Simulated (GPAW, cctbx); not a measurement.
## CrO2: deformation density and structure factors from DFT

Question: by how much does bonding change the X-ray structure factors of CrO2, how firmly does DFT give the change, and what does a routine refinement make of it?

**Measured cell.** a = 4.423 Å, c = 2.918 Å, by powder XRD, Rietveld refinement (“Spin-dependent Transport Properties of CrO2 Micro Rod”, 2014, pmc:6223964).

The structure was built from the rutile structure type, with a starting volume within about 10 % of a database entry's, and then relaxed; it need not be the stable form. All numbers below are calculated, apart from the measured values cited.

**1. Find the equilibrium geometry**

The density hangs on the geometry, so cell and atoms are relaxed first, with the symmetry held. The cutoff is set higher than for the density because stress converges slowly with plane waves.

Settings: GPAW 26.7.0, PBE, 900 eV, 5×3×3 k-points (along the axes of the calculation cell), Fermi–Dirac width 0.05 eV, spin-polarised, BFGS to 0.03 eV/Å.

```text
cell
1.0
     0.000000000    0.000000000    2.979886304
     4.514979248    0.000000000    0.000000000
     0.000000000    4.514979248    0.000000000
Cr O
2 4
Direct
0.000000000 0.000000000 0.000000000
0.500000000 0.500000000 0.500000000
0.000000000 0.304000000 0.304000000
0.000000000 0.696000000 0.696000000
0.500000000 0.196000000 0.804000000
0.500000000 0.804000000 0.196000000
```

```console
$ OMP_NUM_THREADS=1 mpirun -n 4 gpaw python run.py > gpaw.log
```

```text
BFGS:    0      -50.504130        0.521649
BFGS:    1      -50.511934        0.468405
BFGS:    2      -50.540200        0.156247
BFGS:    3      -50.541364        0.113825
BFGS:    4      -50.543051        0.012679
cell  2.9442 4.4759 4.4759  90.00 90.00 90.00
volume 58.984 A^3, largest force 0.004 eV/A, largest stress 0.21 GPa
```

After 4 steps the volume has changed by -2.9 % and the energy by -0.039 eV; the largest stress left is 0.21 GPa. It took 71 s on 4 cores of Arm Neoverse V2 (shared host), peak memory 1 GiB.

Relaxed structure: P4_2/mnm (no. 136), a = 4.4759 Å, b = 4.4759 Å, c = 2.9442 Å, α = 90.00°, β = 90.00°, γ = 90.00°.

```csv
atom,mult.,x,y,z
Cr1,2,0,0,0
O1,4,0.3039,0.3039,0
```

The relaxed a is +1.2 % from the measured value and c +0.9 %; the calculation has no thermal expansion or zero-point motion.

**2. The all-electron density**

X-rays see the whole electron density, so the PAW density is rebuilt with its core regions. Subtracting spherical free atoms from the same code cancels the cores and leaves the deformation density Δρ, the part due to bonding.

Settings: PBE, 550 eV, 6×4×4 k-points (along the axes of the calculation cell), Fermi–Dirac width 0.05 eV, spin-polarised; primitive cell of 6 atoms.

```console
$ OMP_NUM_THREADS=1 mpirun -n 4 gpaw python run.py > gpaw.log
```

```text
|iter:   1|       0s |  -53.734516 | +0.03 |       |  +5.9664|
|iter:   2|       1s |  -51.775677 | -1.58 | -0.62 |  +5.8681|
|iter:   3|       2s |  -49.695235 | -1.05 | -0.69 |  +5.2215|
...
|iter:  12|      12s |  -49.709134c| -6.65 | -3.78 |  +3.9999|
|iter:  13|      13s |  -49.709135c| -7.15 | -4.09c|  +4.0001|
|iter:  14|      14s |  -49.709135c| -7.70c| -4.67c|  +4.0000|
```

```text
grid (32, 50, 50)  electrons 80.000  moved by bonding 1.693 e
deformation density beyond 0.5 A of the nuclei: max 0.267, min -0.580 e/A^3
atom        x       y       z   Voronoi charge  moment
Cr1    0.0000  0.0000  0.0000      0.586       2.09
Cr2    0.5000  0.5000  0.5000      0.586       2.09
O 3    0.0000  0.3039  0.3039     -0.293      -0.07
O 4    0.0000  0.6961  0.6961     -0.293      -0.07
O 5    0.5000  0.1961  0.8039     -0.293      -0.07
O 6    0.5000  0.8039  0.1961     -0.293      -0.07
mean inner potential of superposed free atoms 18.126 V
total magnetic moment 4.000 muB
```

Deformation density in a plane through the shortest contact of the Cr atom at the origin, in 0.01 e/Å³ (clipped at ±99); x from -1.6 to 3.5 Å, y from 2.4 down to -2.4 Å:

```text
 -2  -2   1   5  11  10   8   3  -1  -2  -2  -1   4  11  12  10
 -2  -2   2   8   .   .   9   3  -1  -2  -2  -1   6  16  23  15
 -3  -2   2   9   .   .  13   4  -1  -2  -3  -2   0   6   9   5
 -2  -2   0   7  17  19  11   2  -1  -2  -1  -1  -2  -5  -5  -5
  3   2  -2  -5  -7  -8  -5  -3   0   3   5   9   6  -3  -5  -2
 11  12   0 -16 -39   . -20  -7   9  14   .  17  14   3  -2   4
  .  23   3 -41   .   .   .  -9  17   .   .   .  11   4  -1   5
 11  12   0 -16 -39   . -20  -7   9  14   .  17  14   3  -2   4
  3   2  -2  -5  -7  -8  -5  -3   0   3   5   9   6  -3  -5  -2
 -2  -2   0   7  17  19  11   2  -1  -2  -1  -1  -2  -5  -5  -5
 -3  -2   2   9   .   .  13   4  -1  -2  -3  -2   0   6   9   5
 -2  -2   2   8   .   .   9   3  -1  -2  -2  -1   6  16  23  15
 -2  -2   1   5  11  10   8   3  -1  -2  -2  -1   4  11  12  10
```

Atoms in or within 0.15 Å of the plane: Cr (0.0, 0.0), O (1.9, 0.0), O (0.0, 1.9), O (0.0, -1.9) Å. Dots mark points within about 0.45 Å of a nucleus; large values next to them are atomic features.

O gains most (-0.29 e) and Cr loses most (+0.59 e), as electronegativity suggests. Such charges fall far short of formal ones, since overlapping free atoms already put density on their neighbours. Along the shortest contact from the Cr atom at the map's origin, Cr–O at 1.92 Å, Δρ is +0.07 e/Å³ at the midpoint and highest, +0.25, 1.39 Å from Cr (points within 0.5 Å of a nucleus left out): little sits at the middle, as in a polar contact, whose build-up shifts to the more electronegative atom. At the midpoints of other shortest contacts it is -0.01 (O–O, 2.48 Å) and -0.01 (Cr–Cr, 2.94 Å) e/Å³. Point values carry grid noise of about 0.01 e/Å³. The cell's moment is 4.00 μB; the largest inside an atomic sphere is 2.09 μB. The run needed 14 iterations, 20 s.

**3. From the density to structure factors**

The Fourier components of Δρ, added to those of the free atoms, give the static X-ray structure factors; the Mott–Bethe relation turns them into the Fourier components V of the potential that fast electrons feel.

```text
static structure factors of the conventional cell: F in electrons, V (Mott-Bethe) in volts
   h  k  l      d  |F| table  |F| free   |F| DFT   change   |V| free  |V| DFT  change %
   1  1  0  3.1649    42.275    42.048    41.637   -0.411     7.384    7.704      4.3
   1  0  1  2.4598    28.901    28.722    27.816   -0.906     4.064    4.489     10.5
   2  0  0  2.2380    18.610    18.504    17.346   -1.158     1.777    2.227     25.4
   1  1  1  2.1557    18.124    18.015    18.759    0.744     3.774    3.505     -7.1
   2  1  0  2.0017    11.379    11.318    11.806    0.487     2.367    2.215     -6.4
   2  1  1  1.6553    34.003    33.926    33.659   -0.267     4.761    4.818      1.2
   2  2  0  1.5825    38.391    38.328    38.269   -0.059     5.662    5.673      0.2
   0  0  2  1.4721    42.006    41.984    41.721   -0.263     6.402    6.446      0.7
   3  1  0  1.4154    22.939    22.940    22.641   -0.299     2.494    2.540      1.9
   2  2  1  1.3939     5.340     5.342     5.417    0.075     1.092    1.081     -1.0
   1  1  2  1.3348    27.148    27.170    26.933   -0.236     3.373    3.406      1.0
   3  0  1  1.3308    36.634    36.670    36.543   -0.128     5.304    5.321      0.3
   3  1  1  1.2756     6.110     6.124     6.178    0.054     1.235    1.228     -0.6
   3  2  0  1.2414     3.938     3.949     3.783   -0.165     0.792    0.812      2.5
```

The largest X-ray change is -1.16 e on 200, 6.3 % of |F|. For electrons V goes as (Z − F)/g², so a change of F counts against Z − F, which is small at low angle and wherever the atoms' terms cancel: |V| of 200 moves by +25.4 % (1.78 to 2.23 V) against -6.3 % in |F|. The tabulated Hartree–Fock atoms differ from the free DFT atoms by up to 0.23 e, so the choice of reference atom matters too.

**4. Which functional?**

The same geometry is run with other functionals, to see whether the bonding signal is larger than the spread between approximations. Free atoms are LDA for LDA and PBE otherwise; meta-GGAs and hybrids keep PBE cores. Any other changed setting is in the row's label.

| run | ΔF 200 (e) | ΔF 101 (e) | ΔF 111 (e) | q(O) (e) | moved (e) | time |
| --- | --- | --- | --- | --- | --- | --- |
| PBE | -1.158 | -0.906 | +0.744 | -0.293 | 1.693 | 20 s |
| LDA | -1.113 | -0.892 | +0.681 | -0.289 | 1.603 | 23 s |
| RPBE | -1.172 | -0.905 | +0.773 | -0.294 | 1.727 | 22 s |
| r2SCAN | -1.230 | -0.960 | +0.798 | -0.319 | 1.844 | 50 s |
| PBE 300 eV | -0.899 | -0.796 | +0.466 | -0.262 | 2.044 | 11 s |
| PBE 750 eV | -1.162 | -0.907 | +0.749 | -0.293 | 1.676 | 32 s |
| PBE 3×2×2 | -1.160 | -0.913 | +0.750 | -0.294 | 1.703 | 9 s |
| PBE 2×1×1 (unsound) | -1.195 | -0.949 | +0.771 | -0.305 | 1.735 | 7.1 s |

At the base's settings ΔF(200) spans -1.230 to -1.113 e, a spread of 10 % of the PBE value; over the three listed reflections the spread is at most 16 %, so sign and size hold across the functionals. The run marked unsound (k-mesh far too coarse) misses ΔF(200) by 0.037 e. Times are from shared hosts.

**5. What a spherical-atom refinement makes of it**

Routine crystallography fits spherical atoms. To see the bias, intensities are simulated from tabulated atoms plus the DFT change ΔF, so that bonding alone can misfit (3622 reflections of the full sphere, merged to the counts below, to 0.4 Å, 1.5 % proportional noise plus counting noise, assumed isotropic U as listed, Δρ smeared by the mean U) and refined with cctbx over different ranges.

| range | data | R1 | GooF | U Cr1 (true 0.0061) | U O1 (true 0.0083) | largest shift (Å) | Δρ max, min (e/Å³) |
| --- | --- | --- | --- | --- | --- | --- | --- |
| all data | 292 | 0.0078 | 2.21 | 0.0060 | 0.0082 | 0.0000 | 0.26, -0.58 |
| low resolution, d > 0.84 | 38 | 0.0090 | 4.55 | 0.0056 | 0.0077 | 0.0010 | 0.23, -0.18 |
| high order, d < 0.75 | 242 | 0.0064 | 1.47 | 0.0061 | 0.0083 | 0.0001 | 0.32, -0.34 |
| occupancies free, d > 0.7 | 61 | 0.0073 | 3.14 | 0.0056 | 0.0092 | 0.0003 | 0.20, -0.22 |

With all data GooF is 2.21, so the misfit of spherical atoms stands above the noise; the top residual peak lies 0.07 Å from O and 1.85 Å from Cr, on the atom. No U is off by more than 3 s.u. at low resolution. With Cr1 held at 1 and the scale free, the other occupancies refine to O1 1.040(0.007), on sites that are all full: they absorb part of the misfit, and only ratios to the fixed site mean anything.

**6. Answer**

Bonding moves 1.69 e in the primitive cell of CrO2 and changes the structure factors of the conventional cell in the table above by at most 1.16 e (200, 6.3 %). The shortest bond, Cr–O, has Δρ = +0.07 e/Å³ at its midpoint, low for a shared bond; with the charge transfer this is a polar contact. At the base's settings ΔF(200) spans -1.230 to -1.113 e, a spread of 10 % of the PBE value; over the three listed reflections the spread is at most 16 %, so sign and size hold across the functionals. With all data GooF is 2.21, so the misfit of spherical atoms stands above the noise. Limits: static density, frozen cores, no spin–orbit coupling; a ferromagnetic start is the only order tried, and the real ground state may be antiferromagnetic or insulating; no Hubbard U on Cr.

[Outputs are excerpts: Python notices, other lines and further rows are left out; steps that failed or that the build refused (PBEsol, TPSS) are not shown.]

[Logs are printed without paths, hosts, clocks, repeated set-up lines and the standing remarks that a program may print on its own settings, such as how far it seeks lower states.]
